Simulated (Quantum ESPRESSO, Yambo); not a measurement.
Two runs on CdS (Hawleyite).

Symmetry: F-43m, No. 216, cubic system. Conventional cell: a = 5.833 Å, b = 5.833 Å, c = 5.833 Å, α = 90.00°, β = 90.00°, γ = 90.00°. Nearest to Cd lie 4 S at 2.53 Å. Nearest to S lie 4 Cd at 2.53 Å. Farther neighbours and most contacts between anions are not listed.

```xyz
2
Lattice="0.0000 2.9165 2.9165 2.9165 0.0000 2.9165 2.9165 2.9165 0.0000" Properties=species:S:1:pos:R:3 pbc="T T T"
Cd    0.0000    0.0000    0.0000
S     1.4582    1.4583    1.4582
```

The cell and positions come from the Crystallography Open Database and are kept as given unless a step says otherwise.

The first (Yambo, G0W0 on PBE, norm-conserving files, 4×4×4 mesh, 142 bands, screening to 142.9 eV, Godby-Needs plasmon pole) moved the gap on the mesh from 1.14 eV to 2.14 eV.

Question: What gap does the second give (Yambo, G0W0 on PBE, norm-conserving files, 4×4×4 mesh, 331 bands, screening to 217.7 eV, Godby-Needs plasmon pole)?

2.20 eV, that is +0.06 eV from the first. More bands and a higher cutoff deepen the correlation part, unequally for the two edges.

In the G0W0 run levels were corrected at 1 k point alone, so a gap called «on the mesh» is the least over those, and an edge elsewhere would be missed.

The 4×4×4 mesh is coarse for this cell, which bears on the long-range parts of exchange and screening.

Wall times in the study that this comes from, which may hold more runs than are used here (PBE, CdS, 2 atoms, cutoff 94 Ry), all on 4 MPI ranks of Arm Neoverse V1, shared host:

| program | run | k-mesh | bands | screening cutoff | frequencies | wall time |
| --- | --- | --- | --- | --- | --- | --- |
| Quantum ESPRESSO's pw.x | SCF | 6×6×6 | – | – | – | 9.2 s |
| Quantum ESPRESSO's pw.x | states at fixed density | 4×4×4 | 331 | – | – | 50 s |

Each time is that of one step. Some steps read the files of earlier runs, which need not all be listed here.

[Paths, hosts, dates, memory and timing lines, banners, echoed tables and standing remarks are left out of the program output.]

[Logs are printed without paths, hosts, clocks, repeated set-up lines and the standing remarks that a program may print on its own settings, such as how far it seeks lower states.]

[Runs of the session that timed out or met a known fault of the program may be left out.]

[Hosts, paths, dates, database ids (printed as entryN), source tags and the programs' standing remarks are cut or masked in the printed files.]

[This study's Quantum ESPRESSO runs used version 7.5.]
